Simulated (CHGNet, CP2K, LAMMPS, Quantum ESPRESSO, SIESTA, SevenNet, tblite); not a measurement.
# Bulk modulus two ways: a static frame of liquid mixture of pyridine and H2O from 300 K (123 atoms), CHGNet r2SCAN

The cell holds 123 atoms (15 C, 3 N, 75 H and 30 O). Recipe: 3 pyridine, 30 H2O placed at random, at 0.994 g/cm³; overlaps pushed apart, then 10 ps at 450 K with MMFF94 bonds, angles, torsions, charges and radii (Halgren, J. Comput. Chem. 17, 490 (1996)) in harmonic and 12-6 forms; SPC/E water (Berendsen, Grigera and Straatsma, J. Phys. Chem. 91, 6269 (1987)). Snapshot after 20 ps at 300 K and fixed volume. Then the atoms were relaxed with SevenNet 0 in the fixed cell.

Calculated with CHGNet r2SCAN: CHGNet r2SCAN, trained on r2SCAN plane-wave data, no dispersion term. The cell is scaled evenly by ±3 % in volume, and SevenNet 0 relaxes the atoms at each volume before the single point.

```
volume (Å³/atom)  energy less the middle row's (meV/atom)  pressure (GPa)
          10.246                                   -0.122          -1.730
          10.563                                    0.000          -1.976
          10.880                                    0.630          -2.153
```

**Question.** Find the bulk modulus at the middle volume from the pressures and from the energies, and check the printed pressure against the slope of the energy (1 meV/Å³ = 0.16022 GPa).

**Working.**

The step is h = 0.3169 Å³. From pressures: B = −V dP/dV = 10.563 × (-1.730 − (-2.153)) / (2 × 0.3169) = 7.04 GPa.

From energies: B = V d²E/dV² = 10.563 × (-0.122 + (0.630)) / 0.3169² = 53.40 meV/Å³ = 8.56 GPa.

Slope: P = −dE/dV = −(0.630 − (-0.122)) / (2 × 0.3169) = -1.19 meV/Å³ = -0.19 GPa, against -1.98 GPa printed.

The modulus from energies lies 21 % over that from pressures.

A central difference over ±3 % overstates P by about B(1 + B′)(0.03)²/6, some 0.01 GPa for B′ = 4, which is small against the gap found. The atoms follow SevenNet 0, so this level's forces do work along the path, which enters the energies but not the printed pressures.

Limits: three points, a static cell at zero temperature, the cell shape held; the modulus is that at -2.0 GPa, not at zero pressure.

Wall times in the study that this comes from, which may hold more runs than are used here (H25C5NO10, 123 atoms), on shared hosts:

| program | run | level | k-mesh | basis | hardware | runs | wall time |
| --- | --- | --- | --- | --- | --- | --- | --- |
| Quantum ESPRESSO's pw.x | SCF | PBE+D3(BJ) | 1×1×1 | – | 2 MPI ranks of Arm Neoverse V2 | 3 | 2.8 to 2.9 min each |

[Logs are printed without paths, hosts, clocks, repeated set-up lines and the standing remarks that a program may print on its own settings, such as how far it seeks lower states.]

[Hosts, paths, dates, database ids (printed as entryN), source tags and the programs' standing remarks are cut or masked in the printed files.]

[The MMFF94 radii named for the starting cell were scaled by 0.96; in molecules described by MMFF94, hydrogen bound to N, O or S took a small fixed 12-6 site in their place.]

[This study's Quantum ESPRESSO runs used version 7.5.]
